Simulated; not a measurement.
# Charge state +1 of N_F in MgF2 (P4_2/mnm)

Aim: the structure, spin and electronic states of N_F in MgF2 (P4_2/mnm) with charge +1. The model is a cell of 72 host atoms with 1 F taken out and 1 N put in.

Method: plane-wave PAW DFT, PBEsol; relaxation and single points of a defect supercell at fixed charge in a uniform background.

## 1. Set-up

The cell holds 72 atoms: 24 Mg, 47 F and 1 N. Its edges and angles: a = 9.279 Å, b = 9.279 Å, c = 9.191 Å, α = 90.0°, β = 90.0°, γ = 90.0°. It derives from MgF2 (space group P4_2/mnm). Nearest the centre at fractional (0.402, 0.598, 0.500): N28 at 0.00 Å, Mg25 at 1.99 Å, Mg62 at 2.00 Å, Mg68 at 2.00 Å, F48 at 2.58 Å, F29 at 2.82 Å, F15 at 2.82 Å, F35 at 2.82 Å. The cell carries charge +1.

The host's dielectric constants go in as inputs: (2.03, 2.03, 2.06) for the electrons alone, (5.73, 5.73, 4.84) with the ions, from a response run on this crystal (DFPT, PBEsol) at that run's own cell.

The cell's shortest repeat is 9.2 Å.

Spin is on, and the cell's moment is fixed at 3 μB.

## 2. Geometry, PBEsol

Random displacements of about 0.05 Å break the site symmetry at the start, so that the relaxation can reach a distorted minimum if there is one. Forces are taken at one point at (¼, ¼, ¼). The cell holds 1 electron fewer than the neutral one, with a uniform background that keeps it neutral on the whole. The moment is locked at 3 μB to get this spin state; other moments, where tried, are runs of their own.

Input file qp1_M3.relax/input.yaml:

```yaml
crystal:
  lattice:
    - [9.27873723, 0.0, 0.0]
    - [0.0, 9.27873723, 0.0]
    - [0.0, 0.0, 9.19092355]
  atoms:
    - { symbol: Mg, position: [0.25, 0.25, 0.16666667] }
    - { symbol: Mg, position: [0.0, 0.0, 0.0] }
    - { symbol: F, position: [0.34826869, 0.34826869, 0.0] }
    - { symbol: F, position: [0.40173131, 0.09826869, 0.16666667] }
    - { symbol: F, position: [0.15173131, 0.15173131, 0.0] }
    - { symbol: F, position: [0.09826869, 0.40173131, 0.16666667] }
    - { symbol: Mg, position: [0.25, 0.25, 0.5] }
    - { symbol: Mg, position: [0.0, 0.0, 0.33333333] }
    - { symbol: F, position: [0.34826869, 0.34826869, 0.33333333] }
    - { symbol: F, position: [0.40173131, 0.09826869, 0.5] }
    - { symbol: F, position: [0.15173131, 0.15173131, 0.33333333] }
    - { symbol: F, position: [0.09826869, 0.40173131, 0.5] }
    - { symbol: Mg, position: [0.25, 0.25, 0.83333333] }
    - { symbol: Mg, position: [0.0, 0.0, 0.66666667] }
    - { symbol: F, position: [0.34826869, 0.34826869, 0.66666667] }
    - { symbol: F, position: [0.40173131, 0.09826869, 0.83333333] }
    - { symbol: F, position: [0.15173131, 0.15173131, 0.66666667] }
    - { symbol: F, position: [0.09826869, 0.40173131, 0.83333333] }
    - { symbol: Mg, position: [0.25, 0.75, 0.16666667] }
    - { symbol: Mg, position: [0.0, 0.5, 0.0] }
    - { symbol: F, position: [0.34826869, 0.84826869, 0.0] }
    - { symbol: F, position: [0.40173131, 0.59826869, 0.16666667] }
    - { symbol: F, position: [0.15173131, 0.65173131, 0.0] }
    - { symbol: F, position: [0.09826869, 0.90173131, 0.16666667] }
    - { symbol: Mg, position: [0.25, 0.75, 0.5] }
    - { symbol: Mg, position: [0.0, 0.5, 0.33333333] }
    - { symbol: F, position: [0.34826869, 0.84826869, 0.33333333] }
    - { symbol: "N", position: [0.40173131, 0.59826869, 0.5] }
    - { symbol: F, position: [0.15173131, 0.65173131, 0.33333333] }
    - { symbol: F, position: [0.09826869, 0.90173131, 0.5] }
    - { symbol: Mg, position: [0.25, 0.75, 0.83333333] }
    - { symbol: Mg, position: [0.0, 0.5, 0.66666667] }
    - { symbol: F, position: [0.34826869, 0.84826869, 0.66666667] }
    - { symbol: F, position: [0.40173131, 0.59826869, 0.83333333] }
    - { symbol: F, position: [0.15173131, 0.65173131, 0.66666667] }
    - { symbol: F, position: [0.09826869, 0.90173131, 0.83333333] }
    - { symbol: Mg, position: [0.75, 0.25, 0.16666667] }
    - { symbol: Mg, position: [0.5, 0.0, 0.0] }
    - { symbol: F, position: [0.84826869, 0.34826869, 0.0] }
    - { symbol: F, position: [0.90173131, 0.09826869, 0.16666667] }
    - { symbol: F, position: [0.65173131, 0.15173131, 0.0] }
    - { symbol: F, position: [0.59826869, 0.40173131, 0.16666667] }
    - { symbol: Mg, position: [0.75, 0.25, 0.5] }
    - { symbol: Mg, position: [0.5, 0.0, 0.33333333] }
    - { symbol: F, position: [0.84826869, 0.34826869, 0.33333333] }
    - { symbol: F, position: [0.90173131, 0.09826869, 0.5] }
    - { symbol: F, position: [0.65173131, 0.15173131, 0.33333333] }
    - { symbol: F, position: [0.59826869, 0.40173131, 0.5] }
    - { symbol: Mg, position: [0.75, 0.25, 0.83333333] }
    - { symbol: Mg, position: [0.5, 0.0, 0.66666667] }
    - { symbol: F, position: [0.84826869, 0.34826869, 0.66666667] }
    - { symbol: F, position: [0.90173131, 0.09826869, 0.83333333] }
    - { symbol: F, position: [0.65173131, 0.15173131, 0.66666667] }
    - { symbol: F, position: [0.59826869, 0.40173131, 0.83333333] }
    - { symbol: Mg, position: [0.75, 0.75, 0.16666667] }
    - { symbol: Mg, position: [0.5, 0.5, 0.0] }
    - { symbol: F, position: [0.84826869, 0.84826869, 0.0] }
    - { symbol: F, position: [0.90173131, 0.59826869, 0.16666667] }
    - { symbol: F, position: [0.65173131, 0.65173131, 0.0] }
    - { symbol: F, position: [0.59826869, 0.90173131, 0.16666667] }
    - { symbol: Mg, position: [0.75, 0.75, 0.5] }
    - { symbol: Mg, position: [0.5, 0.5, 0.33333333] }
    - { symbol: F, position: [0.84826869, 0.84826869, 0.33333333] }
    - { symbol: F, position: [0.90173131, 0.59826869, 0.5] }
    - { symbol: F, position: [0.65173131, 0.65173131, 0.33333333] }
    - { symbol: F, position: [0.59826869, 0.90173131, 0.5] }
    - { symbol: Mg, position: [0.75, 0.75, 0.83333333] }
    - { symbol: Mg, position: [0.5, 0.5, 0.66666667] }
    - { symbol: F, position: [0.84826869, 0.84826869, 0.66666667] }
    - { symbol: F, position: [0.90173131, 0.59826869, 0.83333333] }
    - { symbol: F, position: [0.65173131, 0.65173131, 0.66666667] }
    - { symbol: F, position: [0.59826869, 0.90173131, 0.83333333] }
  host:
    repeats: [2, 2, 3]
    atoms:
      - { symbol: Mg, position: [0.5, 0.5, 0.5] }
      - { symbol: Mg, position: [0.0, 0.0, 0.0] }
      - { symbol: F, position: [0.69653738, 0.69653738, 0.0] }
      - { symbol: F, position: [0.80346262, 0.19653738, 0.5] }
      - { symbol: F, position: [0.30346262, 0.30346262, 0.0] }
      - { symbol: F, position: [0.19653738, 0.80346262, 0.5] }
total_charge: 1
basis:
  ecutwfc: 420
  xc_grid: 2
hamiltonian:
  xc: pbesol
  pseudopotentials: { kind: paw, paw: { folder: soft_1 }, xc_functional: pbe }
kpoints:
  mp_grid: { grid: [1, 1, 1], shift: [0.25, 0.25, 0.25] }
magnetization:
  spin_polarized: true
  initial_magnetization: 3
  spin_locking: { lock_magnetization: hard }
scf:
  occupations: { method: fixed }
  max_iter: 60
output:
  forces: true
  charged_corrections:
    epsilon: [2.03, 2.03, 2.06]
    static_epsilon: [5.73, 5.73, 4.84]
    defect_position: [0.401731, 0.598269, 0.5]
relax:
  f_tol: 0.02
  max_steps: 80
  random_displacement: { amplitude: 0.05, seed: 4777 }
checkpoint:
  write: "../qp1_M3.relax.run"
  compress: false
  write_wavefunctions: true
  write_every: 100000
```

Command:

```sh
$ dft run input.yaml --threads 4 --pin off --max-ram 15073MiB --backend cpu --events-out ev --progress --plain --runs-dir out
```

Numbers of over 12 decimals in the logs are rounded to 6 here.

What it wrote:

```text
[... repeated set-up lines and file paths are left out, and long positions are rounded to six places ...]
Engine: dft, aarch64-unknown-linux-gnu
Pseudopotentials: kind: paw
Pseudopotential: Mg, paw, valence charge 10, recommended cutoff 420 eV (normal), soft_1/Mg.paw
Pseudopotential: F, paw, valence charge 7, recommended cutoff 420 eV (normal), soft_1/F.paw
Pseudopotential: N, paw, valence charge 5, recommended cutoff 420 eV (normal), soft_1/N.paw
Functional definition: PBEsol
  exchange = pbesol_x
  correlation = pbesol_c
Crystal: 72 atoms, lattice volume = 791.292 Å³
Basis set: ecut = 420 eV, 15483 PW (Γ), exchange–correlation on 128×128×128 points (8 copies of the dense FFT grid, shifted against one another)
Bands: 360, of which v1, the nominal top of the filled ones, is band 287 counted from 1 (286 counted from 0)
Symmetry: 1 space group operations
k-points: 1
Non-local potential: Mg, projectors of the file, l = 0: 3, l = 1: 2, l = 2: 1
Non-local potential: F, projectors of the file, l = 0: 2, l = 1: 2, l = 2: 1
Non-local potential: N, projectors of the file, l = 0: 2, l = 1: 2, l = 2: 1
PAW form: soft (Blöchl's): semilocal exchange-correlation on the pseudo side does not see the compensation charge
PAW frozen core: Mg, regenerated for the run's functional, and the local potential with it (the file was generated under x = pbe(κ = 0.804, μ = 0.219515), c = pbe(β = 0.066725))
PAW frozen core: F, regenerated for the run's functional, and the local potential with it (the file was generated under x = pbe(κ = 0.804, μ = 0.219515), c = pbe(β = 0.066725))
PAW frozen core: N, regenerated for the run's functional, and the local potential with it (the file was generated under x = pbe(κ = 0.804, μ = 0.219515), c = pbe(β = 0.066725))
PAW one-centre angular grid: Mg, 110 points (default); XC on 64 Gauss nodes
PAW one-centre angular grid: F, 110 points (default); XC on 64 Gauss nodes
PAW one-centre angular grid: N, 110 points (default); XC on 64 Gauss nodes
Initial density: superposition of atomic densities (chi_scale 0.1, normalization cell, long waves kept (reshape's long-wave potential 0.44 eV rms))
Starting moments: Σ|m| = 3 μB on 72 of 72 sites
Initial wavefunctions: pseudopotential atomic-orbital guess
Functional: x = pbesol(κ = 0.804, μ = 0.123457), c = pbesol(β = 0.046)
SCF iter   1: F=—  HF=-84040.371331 eV  |F-HF|=—  |Δ(HF+E_count)|=         —  Δρ=7.19e-2 (↑6.21e-2 ↓7.19e-2)  dr2=1.39e2  dr2_m=7.64e-1  M=3.000 μB ∫|m|=3.114 μB  β_m=0.30  ethr=3.10e-3  ⟨swp⟩=5.0  Hψ=2130  notcnv=0  defer=138
preconditioner: auto → Resta (q_TF=auto, 2.585 Å⁻¹)  ε∞=3.1  [insulator: Δε(μ)=0.030 eV  Ē_g=17.961 eV  n_scr=250 (ndim 8)  ℏωp=25.8 eV  f_vac=0.003  ε∞_Penn≈3.1]
spin=Collinear: Resta preconditioning applied to the charge; magnetization (m = ρ↑ − ρ↓) channel mixes plain (no charge-response kernel on spin).
SCF iter   2: F=—  HF=-84013.237094 eV  |F-HF|=—  |Δ(HF+E_count)|=    2.71e1  Δρ=4.73e-2 (↑3.43e-2 ↓4.73e-2)  dr2=3.42e1  dr2_m=2.84e0  M=3.000 μB ∫|m|=3.290 μB  β_m=0.35  ethr=3.10e-3  ⟨swp⟩=2.5  Hψ=1302  notcnv=0  defer=142
SCF iter   3: F=—  HF=-84007.792862 eV  |F-HF|=—  |Δ(HF+E_count)|=    5.44e0  Δρ=2.66e-2 (↑2.32e-2 ↓2.66e-2)  dr2=1.60e1  dr2_m=6.69e-1  M=3.000 μB ∫|m|=3.137 μB  β_m=0.53  ethr=3.10e-3  ⟨swp⟩=2.0  Hψ=1062  notcnv=0  defer=140
SCF iter   4: F=—  HF=-84005.675884 eV  |F-HF|=—  |Δ(HF+E_count)|=    2.12e0  Δρ=1.99e-2 (↑6.19e-3 ↓1.99e-2)  dr2=5.62e0  dr2_m=7.22e-1  M=3.000 μB ∫|m|=3.229 μB  β_m=0.52  ethr=2.80e-3  ⟨swp⟩=2.0  Hψ=1288  notcnv=0  defer=141
SCF iter   5: F=—  HF=-84004.942042 eV  |F-HF|=—  |Δ(HF+E_count)|=   7.34e-1  Δρ=1.20e-2 (↑3.30e-3 ↓1.20e-2)  dr2=2.18e0  dr2_m=2.83e-1  M=3.000 μB ∫|m|=3.177 μB  β_m=0.65  ethr=9.80e-4  ⟨swp⟩=2.5  Hψ=968  notcnv=0  defer=140
SCF iter   6: F=—  HF=-84004.674926 eV  |F-HF|=—  |Δ(HF+E_count)|=   2.67e-1  Δρ=5.92e-3 (↑1.42e-3 ↓5.92e-3)  dr2=6.78e-1  dr2_m=6.27e-2  M=3.000 μB ∫|m|=3.130 μB  β_m=0.70  ethr=3.80e-4  ⟨swp⟩=2.0  Hψ=918  notcnv=0  defer=142
SCF iter   7: F=—  HF=-84004.616614 eV  |F-HF|=—  |Δ(HF+E_count)|=   5.83e-2  Δρ=1.46e-2 (↑6.90e-4 ↓1.46e-2)  dr2=2.85e0  dr2_m=3.84e-1  M=3.000 μB ∫|m|=3.107 μB  β_m=0.72  ethr=1.18e-4  ⟨swp⟩=3.0  Hψ=1068  notcnv=0  defer=142  recentre
SCF iter   8: F=—  HF=-84004.620129 eV  |F-HF|=—  |Δ(HF+E_count)|=   3.51e-3  Δρ=4.36e-3 (↑5.44e-4 ↓4.36e-3)  dr2=2.90e-1  dr2_m=3.27e-2  M=3.000 μB ∫|m|=3.113 μB  β_m=0.62  ethr=1.18e-4  ⟨swp⟩=2.0  Hψ=964  notcnv=0  defer=143
SCF iter   9: F=—  HF=-84004.607314 eV  |F-HF|=—  |Δ(HF+E_count)|=   1.28e-2  Δρ=3.86e-3 (↑2.67e-4 ↓3.86e-3)  dr2=2.19e-1  dr2_m=2.65e-2  M=3.000 μB ∫|m|=3.109 μB  β_m=0.62  ethr=5.06e-5  ⟨swp⟩=2.5  Hψ=586  notcnv=0  defer=143
SCF iter  10: F=—  HF=-84004.597532 eV  |F-HF|=—  |Δ(HF+E_count)|=   9.78e-3  Δρ=2.96e-3 (↑1.15e-4 ↓2.96e-3)  dr2=1.24e-1  dr2_m=1.55e-2  M=3.000 μB ∫|m|=3.105 μB  β_m=0.81  ethr=3.82e-5  ⟨swp⟩=2.5  Hψ=679  notcnv=0  defer=142
SCF iter  11: F=—  HF=-84004.591668 eV  |F-HF|=—  |Δ(HF+E_count)|=   5.86e-3  Δρ=1.53e-3 (↑1.59e-4 ↓1.53e-3)  dr2=3.15e-2  dr2_m=4.18e-3  M=3.000 μB ∫|m|=3.093 μB  β_m=0.76  ethr=2.17e-5  ⟨swp⟩=2.5  Hψ=731  notcnv=0  defer=143
SCF iter  12: F=—  HF=-84004.591430 eV  |F-HF|=—  |Δ(HF+E_count)|=   2.38e-4  Δρ=8.11e-4 (↑1.30e-4 ↓8.11e-4)  dr2=9.57e-3  dr2_m=1.16e-3  M=3.000 μB ∫|m|=3.097 μB  β_m=0.69  ethr=5.50e-6  ⟨swp⟩=2.0  Hψ=676  notcnv=0  defer=143
SCF iter  13: F=—  HF=-84004.593179 eV  |F-HF|=—  |Δ(HF+E_count)|=   1.75e-3  Δρ=5.91e-4 (↑1.05e-4 ↓5.91e-4)  dr2=4.99e-3  dr2_m=6.29e-4  M=3.000 μB ∫|m|=3.095 μB  β_m=0.63  ethr=1.67e-6  ⟨swp⟩=2.0  Hψ=584  notcnv=0  defer=140
SCF iter  14: F=—  HF=-84004.593107 eV  |F-HF|=—  |Δ(HF+E_count)|=   7.21e-5  Δρ=9.96e-5 (↑5.21e-5 ↓9.96e-5)  dr2=1.16e-4  dr2_m=1.10e-5  M=3.000 μB ∫|m|=3.096 μB  β_m=0.60  ethr=8.72e-7  ⟨swp⟩=1.5  Hψ=582  notcnv=0  defer=140
SCF iter  15: F=—  HF=-84004.593103 eV  |F-HF|=—  |Δ(HF+E_count)|=   4.74e-6  Δρ=2.72e-4 (↑1.82e-5 ↓2.72e-4)  dr2=1.05e-3  dr2_m=1.34e-4  M=3.000 μB ∫|m|=3.096 μB  β_m=0.60  ethr=2.03e-8  ⟨swp⟩=2.0  Hψ=913  notcnv=0  defer=140
SCF iter  16: F=—  HF=-84004.593093 eV  |F-HF|=—  |Δ(HF+E_count)|=   9.77e-6  Δρ=1.41e-4 (↑1.32e-5 ↓1.41e-4)  dr2=2.81e-4  dr2_m=3.53e-5  M=3.000 μB ∫|m|=3.096 μB  β_m=0.55  ethr=2.03e-8  ⟨swp⟩=1.0  Hψ=581  notcnv=0  defer=140
SCF iter  17: F=-84004.593086 eV  HF=-84004.593089 eV  |F-HF|=3.01e-6  |Δ(HF+E_count)|=   4.04e-6  Δρ=2.08e-5 (↑6.28e-6 ↓2.08e-5)  dr2=4.22e-6  dr2_m=6.72e-7  M=3.000 μB ∫|m|=3.096 μB  ethr=1.75e-9  ⟨swp⟩=2.5  Hψ=1763  notcnv=0
SCF 1 converged in 17 iterations: F = -84004.593086 eV  dr2 = 4.22e-6
[...]
relax step   3: F+E_penalty+E_count = -84006.99815967 eV  Δ(F+E_penalty+E_count) = -1.165e0 eV  max|allowed force component| = 5.827e-1 eV/Å  Δτ_max = 0.1949 Å  (7 SCF iters, dr2 threshold 1.00e-4 eV, accepted)
relax step   4: F+E_penalty+E_count = -84007.17609854 eV  Δ(F+E_penalty+E_count) = -1.779e-1 eV  max|allowed force component| = 3.003e-1 eV/Å  Δτ_max = 0.2000 Å  (6 SCF iters, dr2 threshold 2.72e-5 eV, accepted)
relax step   5: F+E_penalty+E_count = -84007.21955381 eV  Δ(F+E_penalty+E_count) = -4.346e-2 eV  max|allowed force component| = 2.010e-1 eV/Å  Δτ_max = 0.1790 Å  (7 SCF iters, dr2 threshold 7.22e-6 eV, accepted)
relax step   6: F+E_penalty+E_count = -84007.23499758 eV  Δ(F+E_penalty+E_count) = -1.544e-2 eV  max|allowed force component| = 1.170e-1 eV/Å  Δτ_max = 0.1235 Å  (6 SCF iters, dr2 threshold 1.07e-5 eV, accepted)
relax step   7: F+E_penalty+E_count = -84007.24009617 eV  Δ(F+E_penalty+E_count) = -5.099e-3 eV  max|allowed force component| = 2.566e-2 eV/Å  Δτ_max = 0.0653 Å  (6 SCF iters, dr2 threshold 4.64e-6 eV, accepted)
SCF iter   1: F=—  HF=-84007.237480 eV  |F-HF|=—  |Δ(HF+E_count)|=         —  Δρ=4.75e-4 (↑4.75e-4 ↓3.61e-4)  dr2=8.22e-4  dr2_m=9.24e-4  M=3.000 μB ∫|m|=3.057 μB  β_m=0.30  ethr=1.36e-6  ⟨swp⟩=4.5  Hψ=1498  notcnv=0  defer=143
SCF iter   2: F=—  HF=-84007.237840 eV  |F-HF|=—  |Δ(HF+E_count)|=   3.60e-4  Δρ=3.39e-4 (↑3.39e-4 ↓2.76e-4)  dr2=3.40e-4  dr2_m=5.34e-4  M=3.000 μB ∫|m|=3.057 μB  β_m=0.65  ethr=1.44e-7  ⟨swp⟩=2.0  Hψ=1139  notcnv=0  defer=140
SCF iter   3: F=—  HF=-84007.238479 eV  |F-HF|=—  |Δ(HF+E_count)|=   6.39e-4  Δρ=8.30e-5 (↑3.61e-5 ↓8.30e-5)  dr2=2.33e-5  dr2_m=2.12e-5  M=3.000 μB ∫|m|=3.057 μB  β_m=0.79  ethr=5.93e-8  ⟨swp⟩=2.5  Hψ=1153  notcnv=0  defer=140
SCF iter   4: F=—  HF=-84007.240324 eV  |F-HF|=—  |Δ(HF+E_count)|=   1.85e-3  Δρ=3.54e-5 (↑2.91e-5 ↓3.54e-5)  dr2=1.70e-5  dr2_m=9.78e-7  M=3.000 μB ∫|m|=3.057 μB  β_m=0.70  ethr=4.06e-9  ⟨swp⟩=2.5  Hψ=1095  notcnv=0  defer=139
SCF iter   5: F=—  HF=-84007.240320 eV  |F-HF|=—  |Δ(HF+E_count)|=   3.86e-6  Δρ=5.06e-6 (↑5.06e-6 ↓3.95e-6)  dr2=2.20e-7  dr2_m=6.71e-8  M=3.000 μB ∫|m|=3.057 μB  β_m=0.74  ethr=2.96e-9  ⟨swp⟩=2.0  Hψ=962  notcnv=0  defer=139
SCF iter   6: F=-84007.240320 eV  HF=-84007.240320 eV  |F-HF|=1.51e-8  |Δ(HF+E_count)|=   2.42e-8  Δρ=1.69e-6 (↑1.69e-6 ↓1.45e-6)  dr2=3.89e-8  dr2_m=3.37e-9  M=3.000 μB ∫|m|=3.057 μB  ethr=1.75e-11  ⟨swp⟩=4.0  Hψ=2015  notcnv=0
SCF 8 converged in 6 iterations: F = -84007.240320 eV  dr2 = 3.89e-8
relax step   8: F+E_penalty+E_count = -84007.24032039 eV  Δ(F+E_penalty+E_count) = -2.242e-4 eV  max|allowed force component| = 4.400e-3 eV/Å  Δτ_max = 0.0094 Å  (6 SCF iters, accepted)
NSCF: frozen V_eff on 1 k-points
the band table was solved once a step of the walk had ended and its energy, with any forces and stress, was formed, with the checks that follow a solve (3025 applications of the Hamiltonian). They found nothing against the state; [...]
SCF converged after 6 iterations
Stability checked in part: among states of this total moment the steps that led to this state did not find it unstable. No probe was made; neither looks for a lower state of another moment (fixed_total_moment; see scf.lower_state_search)
Magnetization: 3.0000 μB (288.0000 up, 285.0000 down)
Absolute magnetization: 3.0547 μB (∫|ρ↑−ρ↓|, with the PAW one-centre terms)
Spin contamination: 0.0044 ħ² per cell (⟨S²⟩ above its minimum at these occupations)
Per-site moments (μB) at R_I (Å): [(0.000342332, 0.820926), (1.055877697893987e-5, 0.819121), (0.00029986, 0.819217), [... 69 left out ...]
Free energy (F): -84007.240320 eV
Harris-Foulkes:  -84007.240320 eV  (|F-HF|=1.51e-8)
Internal energy: -84007.240320 eV  (E = F + TS)
E sigma→0 (E₀):  -84007.240320 eV
Fermi energy:    2.180869 (↑ 2.180869, ↓ 2.171889) eV
--- Per-component energies (eV) ---
  E_band       = -9853.759381
  E_kinetic    = 11159.064796
  E_local      = -66117.784064  (includes V_loc(G=0)·N_el)
  E_nonlocal   = 8837.111493
  E_hartree    = 23125.589033
  E_xc         = -4279.665353
  E_vxc        = -5526.517932  (∫ρ·V_xc dr)
  E_paw        = -16397.409583  (= ΣΔE_a)
  E_vpaw       = -4456.846167  (= ΣTr[D̂ρ^β])
  E_aug_tail   = 0.030238  (compensation charges beyond the density's cutoff)
  E_ewald      = -40337.612480
  E_core_change = 3.435600  (= ΣΔE_core)
  E_smearing   = -0.000000  (= −TS)
  E_closure    = -0.000000  (closes the sum)
  E_deformation_potential = 12.856838  (in the stress; not in F)
  Σ components = -84007.240320   (vs F -84007.240320, Δ=0.00e0)
--- Forces (eV/Å), atoms counted from 1 ---
  atom   1  Mg     0.00033718    -0.00016336     0.00110243
  atom   2  Mg    -0.00030557    -0.00042768     0.00008744
  [... 12 atoms left out ...]
  atom  15  F      0.00016708     0.00060467    -0.00044936
  [... 9 atoms left out ...]
  atom  25  Mg     0.00108807     0.00102222    -0.00003364
  [... 2 atoms left out ...]
  atom  28  N      0.00338026    -0.00212628    -0.00003467
  atom  29  F     -0.00086239    -0.00100025    -0.00031658
  [... 3 atoms left out ...]
  atom  33  F      0.00047866    -0.00014369     0.00048025
  [... 1 atom left out ...]
  atom  35  F     -0.00101510    -0.00092497     0.00040773
  [... 12 atoms left out ...]
  atom  48  F     -0.00069831     0.00024400     0.00011009
  [... 13 atoms left out ...]
  atom  62  Mg    -0.00229831     0.00072433     0.00171787
  [... 5 atoms left out ...]
  atom  68  Mg    -0.00241819     0.00082733    -0.00192457
  [... 2 atoms left out ...]
  atom  71  F     -0.00043830    -0.00064546     0.00005076
  [... 1 atom left out ...]
  max |Σ_I F_I| component: 3.81e-5 eV/Å
--- Charged-cell corrections in eV (Makov–Payne, q = +1.000 e, ε = [5.730, 5.730, 4.840]) ---
  F (periodic)     = -84007.240320  (uncorrected; the corrections below are reported, never added to it)
  E_corr1          = +0.406973  (monopole, q²α_M/2ε̄L, of the cell on which ε is isotropic)
  F Makov-Payne    = -84006.833348  (F + E_corr1; no measured alignment; for a localised charge, not one spread in a band: unchecked)
  no potential alignment in this run, which stands beside a crystal: run the host's input off dft write-host-input, and read the two finished runs by dft place-levels (neither reads a slab, a wire or a sheet, whose cell leaves a vacuum)
--- Band table (eV) ---
  k-point 0 ↑: bands = ["-68.6321", "-68.6316", "-68.5368", "-68.2354", [... 352 left out ...] "17.8209", "17.8399", "17.8750", "17.9140"]
  k-point 0 ↓: bands = ["-68.6294", "-68.6289", "-68.5336", "-68.2355", [... 352 left out ...] "17.8463", "17.8624", "17.9015", "17.9407"]
--- Relaxed structure (8 steps of the walk, 8 accepted, 0 SCFs on fresh bases) ---
  F+E_penalty+E_count = -84007.24032039 eV   max|allowed force component| = 4.400e-3 eV/Å
  atoms:
    - { symbol: Mg, position: [0.249227, 0.249533, 0.165679] }
    - { symbol: Mg, position: [0.003839, -0.003879, 0.000157] }
    [... 12 atoms left out ...]
    - { symbol: F, position: [0.354184, 0.347598, 0.665548] }
    [... 9 atoms left out ...]
    - { symbol: Mg, position: [0.232663, 0.775370, 0.500156] }
    [... 2 atoms left out ...]
    - { symbol: N, position: [0.348496, 0.559192, 0.500130] }
    - { symbol: F, position: [0.152647, 0.655324, 0.338799] }
    [... 3 atoms left out ...]
    - { symbol: F, position: [0.351413, 0.844204, 0.662214] }
    [... 1 atom left out ...]
    - { symbol: F, position: [0.152675, 0.655291, 0.661503] }
    [... 12 atoms left out ...]
    - { symbol: F, position: [0.595819, 0.408481, 0.500162] }
    [... 13 atoms left out ...]
    - { symbol: Mg, position: [0.516464, 0.486715, 0.318879] }
    [... 5 atoms left out ...]
    - { symbol: Mg, position: [0.516463, 0.486720, 0.681445] }
    [... 2 atoms left out ...]
    - { symbol: F, position: [0.647570, 0.651189, 0.664375] }
    [... 1 atom left out ...]
```

Run time: 3.6 min. Hardware: 4 threads of Arm Neoverse V1, shared host; peak memory 3.2 GiB; 14 min of CPU time.

(Continued in part 2 of 2.)

[Logs are printed without paths, hosts, clocks, repeated set-up lines and the standing remarks that a program may print on its own settings, such as how far it seeks lower states.]

[Hosts, paths, dates, database ids (printed as entryN), source tags and the programs' standing remarks are cut or masked in the printed files.]

[A defect's name tells the site on which it was built; relaxed atoms can leave that site.]

[For some hosts the program warned that the k-mesh of the response run may be too coarse for force constants and the static dielectric constant; such warnings are not shown here.]
